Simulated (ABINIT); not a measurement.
# A GW chain in ABINIT: YOF (P4/nmm), part 3 of 3

Wanted: ground state, empty states, screening and self-energy for YOF (P4/nmm).

ABINIT 10.8.3; LDA and many-body steps on it, plane waves. Known limits of the many-body steps: not at the basis limit; no spin-orbit coupling; coarse k mesh.

So far. Step 3 (Bands along the symmetry lines): The gap is 4.823 eV, −0.033 eV from the run before at this level. Step 4 (Empty states on the mesh, 4×4×2 mesh, 106 bands): On this mesh the gap is 4.823 eV.

**5. Screening, 4×4×2 mesh, 98 bands, screening to 130.6 eV**

The RPA dielectric matrix is built and inverted for each q.

This step: RPA screening on LDA, plane waves, norm-conserving pseudopotentials.

run.abi

```
acell 3*1.0 Angstrom
rprim 
  3.832268950000 0.000000000000 0.000000000000
  0.000000000000 3.832268950000 0.000000000000
  0.000000000000 0.000000000000 5.446658780000
ntypat 3
znucl 39 8 9
natom 6
typat 1 1 2 2 3 3
xred 
  0.500000000000 0.000000000000 0.711475520000
  0.000000000000 0.500000000000 0.288524480000
  0.000000000000 0.000000000000 0.500000000000
  0.500000000000 0.500000000000 0.500000000000
  0.500000000000 0.500000000000 0.000000000000
  0.000000000000 0.000000000000 0.000000000000
pp_dirpath "pseudos"
pseudos "Y.upf, O.upf, F.upf"
ecut 36
ngkpt 4 4 2
nshiftk 1
shiftk 0 0 0
kptopt 1
chksymbreak 0
istwfk *1
occopt 1
irdwfk 1
optdriver 3
nband 98
ecuteps 4.8
inclvkb 2
awtr 1
symchi 1
indata_prefix "in"
outdata_prefix "out"
tmpdata_prefix "tmp"
```

On the command line:

```
$ OMP_NUM_THREADS=1 mpirun -n 4 abinit run.abi > log
```

Numbers of over 12 decimals in the logs are rounded to 6 here.

Output:

```text
.Version 10.8.3 of ABINIT. v10.8.2 released Aug 2026.

 Symmetries : space group P4/n m m (#129); Bravais tP (primitive tetrag.)
[... echo of the input left out ...]
== DATASET  1 ==================================================================
-   mpi_nproc: 4, omp_nthreads: 1 (-1 if OMP is not activated)

--- !DatasetInfo
iteration_state: {dtset: 1, }
dimensions: {natom: 6, nkpt: 12, mband: 98, nsppol: 1, nspinor: 1, nspden: 1, mpw: 5612, }
cutoff_energies: {ecut:  36.0, pawecutdg:  -1.0, }
electrons: {nelect:   4.80000000E+01, charge:   0.00000000E+00, occopt:   1.00000000E+00, tsmear:   1.00000000E-02, }

 SCREENING: Calculation of the susceptibility and dielectric matrices

 Based on a program developped by R.W. Godby, V. Olevano, G. Onida, and L. Reining.
 Incorporated in ABINIT by V. Olevano, G.-M. Rignanese, and M. Torrent.
.Using double precision arithmetic ; gwpc =  8

[... cell and pseudopotentials left out ...]
--------------------------------------------------------------------------------

 ==== K-mesh for the wavefunctions ====
 Number of points in the irreducible wedge :    12
[... list of points left out ...]
 Together with 16 symmetry operations and time-reversal symmetry
 yields    32 points in the full Brillouin Zone.

 ==== Q-mesh for the screening function ====
 Number of points in the irreducible wedge :    12
[... list of points left out ...]
 Together with 16 symmetry operations and time-reversal symmetry
 yields    32 points in the full Brillouin Zone.

 setmesh: FFT mesh size selected  =    30x   30x   40
          total number of points  =        36000

 vcoul_init : cutoff-mode = AUXILIARY_FUNCTION
 q-points for optical limit:   1
     1)      0.000010    0.000020    0.000030

- screening: taking advantage of time-reversal symmetry
- Maximum band index for partially occupied states nbvw = 24
- Remaining bands to be divided among processors   nbcw = 74
- Number of bands treated by each node ~18

 Number of electrons calculated from density =   48.0000; Expected =   48.0000
 average of density, n =  0.088921
 r_s =    1.3899
 omega_plasma =   28.7645 [eV]

 calculating chi0 at frequencies [eV] :
  1    0.000000E+00    0.000000E+00
  2    0.000000E+00    2.876450E+01

--------------------------------------------------------------------------------
  q-point number  1        q = ( 0.000000, 0.000000, 0.000000) [r.l.u.]
--------------------------------------------------------------------------------
[... chi0 elements left out ...]
 For q-point:  0.000010 0.000020 0.000030
  dielectric constant =   3.2729
  dielectric constant without local fields =   3.6177

  Average fulfillment of the sum rule on Im[epsilon] for q-point    1 :     52.61  [%]
[... wings left out ...]
  q-point number  2        q = ( 0.250000, 0.000000, 0.000000) [r.l.u.]
--------------------------------------------------------------------------------
[... chi0 elements left out ...]
  Average fulfillment of the sum rule on Im[epsilon] for q-point    2 :     64.71  [%]

 [... 10 further q-points ...]
```

Run time: 76 s. Hardware: 4 MPI ranks of Arm Neoverse V2, shared host; peak memory 1.7 GiB; 5 min of CPU time.

This step gave:

| Quantity | Value |
| --- | --- |
| ε∞ with local fields, on this mesh, along the program's q direction | 3.273 |
| the same without local fields | 3.618 |
| plasma frequency | 28.76 eV |
| plane waves in the screening matrix | 263 |

Local fields lower ε∞ by 10 %. On a Γ-centred mesh this coarse the value itself is usually too large, while a short band sum pulls it down.

**6. Self-energy, 4×4×2 mesh, 98 bands, screening to 130.6 eV**

The self-energy is evaluated for the states that the input lists, and the levels follow from it, in one-shot runs by the linearised quasiparticle equation.

This step: G0W0 on LDA, plane waves, norm-conserving pseudopotentials.

run.abi, as its differences from that of step 5:

```diff
@@ -27,8 +27,17 @@
 irdwfk 1
-optdriver 3
+optdriver 4
 nband 98
+gwcalctyp 0
+ecutsigx 36
+symsigma 1
+nkptgw 2
+kptgw 
+  0.2500000000 0.2500000000 0.5000000000
+  0.0000000000 0.0000000000 0.0000000000
+bdgw 
+  23 26
+  23 26
 ecuteps 4.8
-inclvkb 2
-awtr 1
-symchi 1
+irdscr 1
+ppmodel 1
 indata_prefix "in"
```

Output:

```text
.Version 10.8.3 of ABINIT. v10.8.2 released Aug 2026.

 Symmetries : space group P4/n m m (#129); Bravais tP (primitive tetrag.)
[... echo of the input left out ...]
== DATASET  1 ==================================================================
-   mpi_nproc: 4, omp_nthreads: 1 (-1 if OMP is not activated)

--- !DatasetInfo
iteration_state: {dtset: 1, }
dimensions: {natom: 6, nkpt: 12, mband: 98, nsppol: 1, nspinor: 1, nspden: 1, mpw: 5612, }
cutoff_energies: {ecut:  36.0, pawecutdg:  -1.0, }
electrons: {nelect:   4.80000000E+01, charge:   0.00000000E+00, occopt:   1.00000000E+00, tsmear:   1.00000000E-02, }

 SIGMA: Calculation of the GW corrections

 Based on a program developped by R.W. Godby, V. Olevano, G. Onida, and L. Reining.
 Incorporated in ABINIT by V. Olevano, G.-M. Rignanese, and M. Torrent.
.Using double precision arithmetic ; gwpc =  8

[... cell and pseudopotentials left out ...]
--------------------------------------------------------------------------------

 ==== K-mesh for the wavefunctions ====
 Number of points in the irreducible wedge :    12
[... list of points left out ...]
 Together with 16 symmetry operations and time-reversal symmetry
 yields    32 points in the full Brillouin Zone.

 ==== Q-mesh for screening function ====
 Number of points in the irreducible wedge :    12
[... list of points left out ...]
 Together with 16 symmetry operations and time-reversal symmetry
 yields    32 points in the full Brillouin Zone.

 vcoul_init : cutoff-mode = AUXILIARY_FUNCTION
 q-points for optical limit:   1
     1)      0.000010    0.000020    0.000030
 setmesh: FFT mesh size selected  =    40x   40x   60
          total number of points  =        96000

 Number of electrons calculated from density =   48.0000; Expected =   48.0000
 average of density, n =  0.088921
 r_s =    1.3899
 omega_plasma =   28.7645 [eV]

 === KS Band Gaps ===
  >>>> For spin  1
   Minimum direct gap =   5.0731 [eV], located at k-point      :   0.0000  0.0000  0.0000
   Fundamental gap    =   4.8227 [eV], Top of valence bands at :   0.2500  0.2500  0.5000
                                       Bottom of conduction at :   0.0000  0.0000  0.0000
 SIGMA fundamental parameters:
 PLASMON POLE MODEL  1
 number of plane-waves for SigmaX                 5511
 number of plane-waves for SigmaC and W            263
 number of plane-waves for wavefunctions          5511
 number of bands                                    98
 number of independent spin polarizations            1
 number of spinorial components                      1
 number of k-points in IBZ                          12
 number of q-points in IBZ                          12
 number of symmetry operations                      16
 number of k-points in BZ                           32
 number of q-points in BZ                           32
 number of frequencies for dSigma/dE                 9
 frequency step for dSigma/dE [eV]                0.25
 number of omega for Sigma on real axis              0
 max omega for Sigma on real axis  [eV]           0.00
 zcut for avoiding poles [eV]                     0.10

 EPSILON^-1 parameters (SCR file):
 dimension of the eps^-1 matrix on file            263
 dimension of the eps^-1 matrix used               263
 number of plane-waves for wavefunctions          5511
 number of bands                                    98
 number of q-points in IBZ                          12
 number of frequencies                               2
 number of real frequencies                          1
 number of imag frequencies                          1

 matrix elements of self-energy operator (all in [eV])

 Perturbative Calculation

--- !SelfEnergy_ee
iteration_state: {dtset: 1, }
kpoint     : [   0.250,    0.250,    0.500, ]
spin       : 1
KS_gap     :    5.391
QP_gap     :    7.707
Delta_QP_KS:    2.316
data: !SigmaeeData |
     Band     E0 <VxcDFT>   SigX SigC(E0)      Z dSigC/dE  Sig(E)    E-E0       E
       23   3.641 -18.933 -24.535   4.740   0.798  -0.254 -19.621  -0.688   2.953
       24   5.082 -19.753 -24.953   4.611   0.799  -0.252 -20.223  -0.470   4.612
       25  10.473 -12.622  -6.982  -3.484   0.856  -0.168 -10.775   1.846  12.319
       26  11.124 -13.739  -7.725  -3.590   0.849  -0.178 -11.680   2.058  13.183

--- !SelfEnergy_ee
iteration_state: {dtset: 1, }
kpoint     : [   0.000,    0.000,    0.000, ]
spin       : 1
KS_gap     :    5.073
QP_gap     :    6.910
Delta_QP_KS:    1.837
data: !SigmaeeData |
     Band     E0 <VxcDFT>   SigX SigC(E0)      Z dSigC/dE  Sig(E)    E-E0       E
       23   4.831 -19.284 -24.430   4.534   0.800  -0.251 -19.773  -0.489   4.342
       24   4.831 -19.284 -24.430   4.534   0.800  -0.251 -19.773  -0.489   4.342
       25   9.904 -10.716  -5.706  -3.454   0.866  -0.155  -9.369   1.348  11.252
       26  10.613 -13.462  -7.976  -3.272   0.848  -0.179 -11.585   1.877  12.490

== END DATASET(S) ==============================================================
================================================================================

 -outvars: echo values of variables after computation  --------
           etotal      0.0000000000E+00
            nband          98
             nkpt          12
          spgroup         129
 [... the other variables as echoed above ...]

 Calculation completed.
```

Elapsed: 13 s, on 4 MPI ranks; peak memory 1.3 GiB.

This step gave:

```
G0W0 gap on the points computed              : 6.640 eV
starting gap on the mesh                     : 4.823 eV
k of the valence top                         : 0.25, 0.25, 0.5
k of the conduction bottom                   : 0, 0, 0
Z at the valence top                         : 0.799
Z at the conduction bottom                   : 0.866
least direct G0W0 gap on the computed points : 6.910 eV
```

The gap on the mesh goes from 4.82 eV to 6.64 eV, a correction of +1.82 eV. The start differs from the 4.86 eV found before because the two sample other k points.

Limits: finite bands, cutoff and mesh; no spin-orbit coupling; coarse k mesh. v1 is the top filled band, c1 the lowest empty one. The levels before and after the correction (eV, zero at the valence-band top of each column):

|  | conduction bottom | valence top |
| --- | --- | --- |
| Kohn-Sham | 4.82 | 0.00 |
| G0W0 | 6.64 | 0.00 |

|  | level | energy (eV) |
| --- | --- | --- |
| Kohn-Sham | (0.25 0.25 0.5) v2 | -1.441 |
| Kohn-Sham | (0.25 0.25 0.5) v1 | 0.000 |
| Kohn-Sham | (0.25 0.25 0.5) c1 | 5.391 |
| Kohn-Sham | (0.25 0.25 0.5) c2 | 6.043 |
| Kohn-Sham | Γ v2-v1 | -0.250 |
| Kohn-Sham | Γ c1 | 4.823 |
| Kohn-Sham | Γ c2 | 5.531 |
| G0W0 | (0.25 0.25 0.5) v2 | -1.659 |
| G0W0 | (0.25 0.25 0.5) v1 | 0.000 |
| G0W0 | (0.25 0.25 0.5) c1 | 7.707 |
| G0W0 | (0.25 0.25 0.5) c2 | 8.571 |
| G0W0 | Γ v2-v1 | -0.270 |
| G0W0 | Γ c1 | 6.640 |
| G0W0 | Γ c2 | 7.878 |

**7. Where the time went**

Times are wall times on 4 MPI ranks of Arm Neoverse V2, shared host, good to a factor of about two.

| step | time | share | memory (GiB) |
| --- | --- | --- | --- |
| ground state | 55 s | 22 % | 0.39 |
| bands along the symmetry lines | 66 s | 26 % | 0.47 |
| empty states on the mesh | 44 s | 17 % | 0.4 |
| screening | 76 s | 30 % | 1.7 |
| self-energy | 13 s | 5 % | 1.3 |

**8. What came out**

| Item | Value |
| --- | --- |
| LDA gap | 4.82 eV, indirect |
| G0W0 gap on the mesh | 6.64 eV |
| GW settings | 4×4×2 mesh, 98 bands, screening to 130.6 eV, Godby-Needs plasmon pole |
| known limits | not at the basis limit; no spin-orbit coupling; coarse k mesh |

G0W0 moves the gap on the mesh from 4.82 eV to 6.64 eV (+1.82 eV), with Z of 0.80 and 0.87 at the edges. Local fields lower the RPA ε∞ on this mesh from 3.62 to 3.27; a Γ-centred mesh this coarse tends to raise both, most where the direct gap is narrow, while a short band sum lowers them. Only 2 of the mesh's irreducible points were corrected, so a valley elsewhere could overtake. Bands and cutoff are finite, so the gap is not at the basis limit. The miss can reach some tenths of an eV and take either sign; the mesh is an error of its own. In the G0W0 run levels were corrected at 2 k points alone, so a gap called «on the mesh» is the least over those, and an edge elsewhere would be missed. The 4×4×2 mesh is coarse for this cell, which bears on the long-range parts of exchange and screening. The many-body steps are scalar-relativistic: spin-orbit coupling is not in them.

[Paths, hosts, dates, memory and timing lines, banners, echoed tables and standing remarks are left out of the program output.]

[Logs are printed without paths, hosts, clocks, repeated set-up lines and the standing remarks that a program may print on its own settings, such as how far it seeks lower states.]

[Runs of the session that timed out or met a known fault of the program may be left out.]

[Hosts, paths, dates, database ids (printed as entryN), source tags and the programs' standing remarks are cut or masked in the printed files.]

[G0W0 gaps are taken among the corrected bands and points alone; a level outside them can change the order at an edge.]

[Where the unnamed code stands beside ABINIT at settings called matched, ABINIT's density can come from a denser mesh and the files from another edition; pairs whose starting gaps differed by over 0.03 eV were left out, so agreement reads better than it is.]
